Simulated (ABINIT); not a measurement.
# Beyond one shot: KIO3 (R3c), part 3 of 3

Aim: iterate the self-energy on KIO3 (R3c) and follow the gap from cycle to cycle.

ABINIT 10.8.3; PBEsol and many-body steps on it, plane waves. Known limits of the many-body steps: not at the basis limit; no spin-orbit coupling; coarse k mesh.

So far. Step 11 (evGW, cycle 1): Against G0W0 in ABINIT (2×2×2 mesh, 196 bands, screening to 130.6 eV, Godby-Needs plasmon pole), the gap moves by +0.532 eV. Step 14 (evGW, cycle 2): Against the cycle before, the gap moves by +0.038 eV.

**15. Screening, 2×2×2 mesh, 196 bands, screening to 130.6 eV**

This step: RPA screening on PBEsol, plane waves, norm-conserving pseudopotentials.

run.abi reads:

```
acell 3*1.0 Angstrom
rprim 
  3.140576631896 1.813212763813 5.136469555108
  -3.140576631896 1.813212763813 5.136469555108
  0.000000000000 -3.626425527694 5.136469555084
ntypat 3
znucl 19 53 8
natom 10
typat 1 1 2 2 3 3 3 3 3 3
xred 
  0.245790140000 0.245790140000 0.245790140000
  0.745790140000 0.745790140000 0.745790140000
  0.995903270000 0.995903270000 0.995903270000
  0.495903270000 0.495903270000 0.495903270000
  0.227187760000 0.740064830000 0.853433150000
  0.853433150000 0.227187760000 0.740064830000
  0.740064830000 0.853433150000 0.227187760000
  0.727187760000 0.353433150000 0.240064830000
  0.240064830000 0.727187760000 0.353433150000
  0.353433150000 0.240064830000 0.727187760000
pp_dirpath "pseudos"
pseudos "K.upf, I.upf, O.upf"
ecut 36
ngkpt 2 2 2
nshiftk 1
shiftk 0 0 0
kptopt 1
chksymbreak 0
istwfk *1
occopt 1
irdwfk 1
optdriver 3
nband 196
ecuteps 4.8
inclvkb 2
awtr 1
symchi 1
gwcalctyp 10
mbpt_sciss 2.479 eV
nqptdm 1
qptdm 
  0 0 0
indata_prefix "in"
outdata_prefix "out"
tmpdata_prefix "tmp"
```

Started as:

```bash
$ OMP_NUM_THREADS=1 mpirun -n 8 abinit run.abi > log
```

Numbers of over 12 decimals in the logs are rounded to 6 here.

Output:

```text
.Version 10.8.3 of ABINIT. v10.8.2 released Aug 2026.

 Symmetries : space group R3 c (#161); Bravais hR (rhombohedral)
[... echo of the input left out ...]
== DATASET  1 ==================================================================
-   mpi_nproc: 8, omp_nthreads: 1 (-1 if OMP is not activated)

--- !DatasetInfo
iteration_state: {dtset: 1, }
dimensions: {natom: 10, nkpt: 4, mband: 196, nsppol: 1, nspinor: 1, nspden: 1, mpw: 12262, }
cutoff_energies: {ecut:  36.0, pawecutdg:  -1.0, }
[...]
[... chi0 elements left out ...]
 For q-point:  0.000010 0.000020 0.000030
  dielectric constant =   2.8557
  dielectric constant without local fields =   3.2800

  Average fulfillment of the sum rule on Im[epsilon] for q-point    1 :     65.03  [%]
[... wings left out ...]
== END DATASET(S) ==============================================================
================================================================================

 -outvars: echo values of variables after computation  --------
           etotal      0.0000000000E+00
            nband         196
             nkpt           4
          spgroup         161
 [... the other variables as echoed above ...]

 Calculation completed.
```

Run time: 2 min. Hardware: 8 MPI ranks of Arm Neoverse N1, shared host; peak memory 5 GiB; 16 min of CPU time.

Numbers from this step:

```
ε∞ with local fields, on this mesh, along the program's q direction : 2.856
the same without local fields                                       : 3.28
plasma frequency                                                    : 23.11 eV
plane waves in the screening matrix                                 : 609
```

This screening uses the functional's bands under a rigid shift, the mean opening of the cycle before.

**16. Screening, 2×2×2 mesh, 196 bands, screening to 130.6 eV**

This step: RPA screening on PBEsol from quasiparticle energies, plane waves, norm-conserving pseudopotentials.

Changes to run.abi since step 15:

```diff
@@ -37,7 +37,9 @@
 symchi 1
+irdqps 1
 gwcalctyp 10
-mbpt_sciss 2.479 eV
-nqptdm 1
+nqptdm 3
 qptdm 
-  0 0 0
+  0.5000000000 0.0000000000 0.0000000000
+  0.5000000000 0.5000000000 0.0000000000
+  0.5000000000 0.5000000000 0.5000000000
 indata_prefix "in"
```

mrgscr.stdin reads:

```
2
merged
q0_SCR
out_SCR
1
```

Started as:

```bash
$ OMP_NUM_THREADS=1 mpirun -n 8 abinit run.abi > log; mrgscr < mrgscr.stdin
```

Output:

```text
.Version 10.8.3 of ABINIT. v10.8.2 released Aug 2026.

 Symmetries : space group R3 c (#161); Bravais hR (rhombohedral)
[... echo of the input left out ...]
== DATASET  1 ==================================================================
-   mpi_nproc: 8, omp_nthreads: 1 (-1 if OMP is not activated)

--- !DatasetInfo
iteration_state: {dtset: 1, }
dimensions: {natom: 10, nkpt: 4, mband: 196, nsppol: 1, nspinor: 1, nspden: 1, mpw: 12262, }
cutoff_energies: {ecut:  36.0, pawecutdg:  -1.0, }
[...]
q-point number  1        q = ( 0.500000, 0.000000, 0.000000) [r.l.u.]
--------------------------------------------------------------------------------
[... chi0 elements left out ...]
  Average fulfillment of the sum rule on Im[epsilon] for q-point    2 :     68.74  [%]

--------------------------------------------------------------------------------
  q-point number  2        q = ( 0.500000, 0.500000, 0.000000) [r.l.u.]
--------------------------------------------------------------------------------
[... chi0 elements left out ...]
  Average fulfillment of the sum rule on Im[epsilon] for q-point    3 :     67.18  [%]

 [... 1 further q-points ...]
```

Elapsed: 1.8 min, on 8 MPI ranks; peak memory 4 GiB; 14 min of CPU time.

Numbers from this step:

```
plasma frequency                    : 23.11 eV
plane waves in the screening matrix : 609
```

This screening reads the quasiparticle levels of the cycle before.

**17. evGW, cycle 3**

This step: evGW on PBEsol, plane waves, norm-conserving pseudopotentials.

Changes to run.abi since step 16:

```diff
@@ -31,12 +31,10 @@
 irdwfk 1
-optdriver 3
+optdriver 4
 nband 196
-ecuteps 4.8
-inclvkb 2
-awtr 1
-symchi 1
-irdqps 1
 gwcalctyp 10
-nqptdm 3
-qptdm 
+ecutsigx 36
+symsigma 1
+nkptgw 4
+kptgw 
+  0.0000000000 0.0000000000 0.0000000000
   0.5000000000 0.0000000000 0.0000000000
@@ -44,2 +42,11 @@
   0.5000000000 0.5000000000 0.5000000000
+bdgw 
+  17 46
+  17 46
+  17 46
+  17 46
+ecuteps 4.8
+irdscr 1
+ppmodel 1
+irdqps 1
 indata_prefix "in"
```

Started as:

```bash
$ OMP_NUM_THREADS=1 mpirun -n 8 abinit run.abi > log
```

Output:

```text
.Version 10.8.3 of ABINIT. v10.8.2 released Aug 2026.

 Symmetries : space group R3 c (#161); Bravais hR (rhombohedral)
[... echo of the input left out ...]
== DATASET  1 ==================================================================
-   mpi_nproc: 8, omp_nthreads: 1 (-1 if OMP is not activated)

--- !DatasetInfo
iteration_state: {dtset: 1, }
dimensions: {natom: 10, nkpt: 4, mband: 196, nsppol: 1, nspinor: 1, nspden: 1, mpw: 12262, }
cutoff_energies: {ecut:  36.0, pawecutdg:  -1.0, }
[...]
.  kptgw no:  2; Maximum DeltaE = (  -0.003   0.000) for band index:  1
.  kptgw no:  3; Maximum DeltaE = (  -0.004   0.000) for band index:  2
.  kptgw no:  4; Maximum DeltaE = (   0.001  -0.000) for band index:  5

== END DATASET(S) ==============================================================
================================================================================

 -outvars: echo values of variables after computation  --------
           etotal      0.0000000000E+00
            nband         196
             nkpt           4
          spgroup         161
 [... the other variables as echoed above ...]

 Calculation completed.
```

Wall time 10 min (8 MPI ranks); peak memory 9.2 GiB.

Numbers from this step:

```
quasiparticle gap on the mesh                         : 5.049 eV
gap of the density functional on the mesh             : 2.808 eV
k of the valence top                                  : 0, 0, 0
k of the conduction bottom                            : 0, 0, 0
least direct quasiparticle gap on the computed points : 5.049 eV
```

Against the cycle before, the gap moves by +0.004 eV.

**18. Side by side**

Times are wall times on 8 MPI ranks of Arm Neoverse N1, shared host, good to a factor of about two. A run's time includes the screening step that it read.

| run | mesh | bands | screening cutoff (eV) | DFT gap (eV) | gap on the mesh (eV) | direct (eV) | ε∞ used | time |
| --- | --- | --- | --- | --- | --- | --- | --- | --- |
| G0W0 | 2×2×2 | 196 | 130.6 | 2.808 | 4.475 | 4.475 | 3.44 | 2.9 min |
| evGW0, cycle 1 | 2×2×2 | 196 | 130.6 | 2.808 | 4.852 | 4.852 | 3.44 | 11 min |
| evGW0, cycle 2 | 2×2×2 | 196 | 130.6 | 2.808 | 4.632 | 4.632 | 3.44 | 12 min |
| evGW0, cycle 3 | 2×2×2 | 196 | 130.6 | 2.808 | 4.656 | 4.656 | 3.44 | 12 min |
| evGW0, cycle 4 | 2×2×2 | 196 | 130.6 | 2.808 | 4.653 | 4.653 | 3.44 | 12 min |
| evGW, cycle 1 | 2×2×2 | 196 | 130.6 | 2.808 | 5.007 | 5.007 | 2.94 | 12 min |
| evGW, cycle 2 | 2×2×2 | 196 | 130.6 | 2.808 | 5.045 | 5.045 | 2.86 | 13 min |
| evGW, cycle 3 | 2×2×2 | 196 | 130.6 | 2.808 | 5.049 | 5.049 | 2.86 | 14 min |

**19. Outcome**

| Item | Value |
| --- | --- |
| G0W0 | 4.475 eV |
| evGW0, cycle 1 | 4.852 eV |
| evGW0, cycle 2 | 4.632 eV |
| evGW0, cycle 3 | 4.656 eV |
| evGW0, cycle 4 | 4.653 eV |
| evGW, cycle 1 | 5.007 eV |
| evGW, cycle 2 | 5.045 eV |
| evGW, cycle 3 | 5.049 eV |
| known limits | not at the basis limit; no spin-orbit coupling; coarse k mesh |

Only the bands that the input lists are updated; the others, empty or deep, keep the functional's energies or take a rigid shift. The evGW loop starts from the last levels of evGW0, so its cycles and time come on top of those. evGW0 ends at 4.65 eV, +0.18 eV from G0W0, after 4 cycles that took 36 min beside the first screening; the last moved the gap by 0.003 eV. evGW ends at 5.05 eV, +0.57 eV from G0W0, after 3 cycles that took 39 min beside the first screening; the last moved the gap by 0.004 eV. The first cycle of evGW0 takes the full correction, without the factor Z, so it overshoots the one-shot value. Bands and cutoff are finite, so the gap is not at the basis limit. The miss can reach some tenths of an eV and take either sign; the mesh is an error of its own. The 2×2×2 mesh is coarse for this cell, which bears on the long-range parts of exchange and screening. In the updated screening the q = 0 part is built from Kohn-Sham bands under a rigid shift, the other q from the quasiparticle levels. The many-body steps are scalar-relativistic: spin-orbit coupling is not in them.

[Paths, hosts, dates, memory and timing lines, banners, echoed tables and standing remarks are left out of the program output.]

[Logs are printed without paths, hosts, clocks, repeated set-up lines and the standing remarks that a program may print on its own settings, such as how far it seeks lower states.]

[Runs of the session that timed out or met a known fault of the program may be left out.]

[Hosts, paths, dates, database ids (printed as entryN), source tags and the programs' standing remarks are cut or masked in the printed files.]

[G0W0 gaps are taken among the corrected bands and points alone; a level outside them can change the order at an edge.]

[Where the unnamed code stands beside ABINIT at settings called matched, ABINIT's density can come from a denser mesh and the files from another edition; pairs whose starting gaps differed by over 0.03 eV were left out, so agreement reads better than it is.]
